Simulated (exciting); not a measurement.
The F K edge of atom 3 in CsCdF3, space group Pm-3m, with 2 Cd at 2.24 Å (linear, site symmetry 4/mmm), was computed at 2 levels: exchange and screened direct term (singlet BSE) and independent particles. Common settings: exciting, all-electron LAPW+lo, LDA, 3×3×3 shifted k points, 44 conduction bands, |G+q| up to 3 bohr⁻¹, full RPA screening with nempty = 72, Lorentzian half width 0.45 eV.

Energy from the Kohn–Sham onset, core level to the lowest empty state found on the meshes used; all runs on one relative scale:

```
E (eV)  run 1  run 2
  -3.5   0.01   0.03
  -3.0   0.01   0.04
  -2.5   0.01   0.05
  -2.0   0.01   0.07
  -1.5   0.01   0.13
  -1.0   0.02   0.29
  -0.5   0.02   0.58
   0.0   0.03   0.54
   0.5   0.06   0.49
   1.0   0.07   0.38
   1.5   0.10   0.29
   2.0   0.16   0.30
   2.5   0.27   0.53
   3.0   0.36   1.11
   3.5   0.28   0.75
   4.0   0.19   0.62
   4.5   0.23   0.58
   5.0   0.35   0.55
   5.5   0.42   0.38
   6.0   0.47   0.30
   6.5   0.63   0.25
   7.0   0.64   0.22
   7.5   0.54   0.27
   8.0   0.37   0.21
   8.5   0.38   0.19
   9.0   0.40   0.20
   9.5   0.30   0.21
  10.0   0.27   0.23
  10.5   0.28   0.26
  11.0   0.30   0.29
  11.5   0.26   0.23
  12.0   0.28   0.16
  12.5   0.33   0.12
  13.0   0.35   0.11
  13.5   0.28   0.10
  14.0   0.21   0.11
  14.5   0.17   0.10
  15.0   0.15   0.11
  15.5   0.13   0.15
  16.0   0.11   0.23
  16.5   0.10   0.24
  17.0   0.13   0.26
  17.5   0.16   0.21
  18.0   0.20   0.16
  18.5   0.31   0.12
  19.0   0.32   0.11
  19.5   0.20   0.12
  20.0   0.14   0.17
  20.5   0.12   0.24
  21.0   0.14   0.38
  21.5   0.16   0.34
  22.0   0.20   0.30
  22.5   0.26   0.32
  23.0   0.29   0.34
  23.5   0.34   0.36
  24.0   0.38   0.40
```

Which run is which, and why?

Run 1: independent particles; highest local maximum in the window at 6.7 eV. Run 2: exchange and screened direct term (singlet BSE); highest local maximum in the window at 3.0 eV. The attractive direct term pulls weight down: the curves pass 0.17 at 2.1 and -1.3 eV in the order of the runs. Fine structure above the first lines is partly noise of the 27-point mesh.

Measured cost of this study's runs, whether or not they are used above (exciting, LDA, LAPW, CsCdF3, 5 atoms, k-mesh 3×3×3), on shared hosts:

| run | empty bands | hardware | runs | wall time |
| --- | --- | --- | --- | --- |
| SCF | – | 4 MPI ranks of Arm Neoverse N1 | 2 | 52 to 54 s each |
| core-level BSE | 44 | 4 MPI ranks of Arm Neoverse N1 | 1 | 14 min |
| independent-particle core spectrum, from stored matrix elements | 44 | 4 threads of Arm Neoverse N1 | 1 | 3 s |

Each time is that of one step. Some steps read the files of earlier runs, which need not all be listed here.

[Banner, clock and machine lines of the logs are left out without a mark of their own.]

[Logs are printed without paths, hosts, clocks, repeated set-up lines and the standing remarks that a program may print on its own settings, such as how far it seeks lower states.]

[Hosts, paths, dates, database ids (printed as entryN), source tags and the programs' standing remarks are cut or masked in the printed files.]
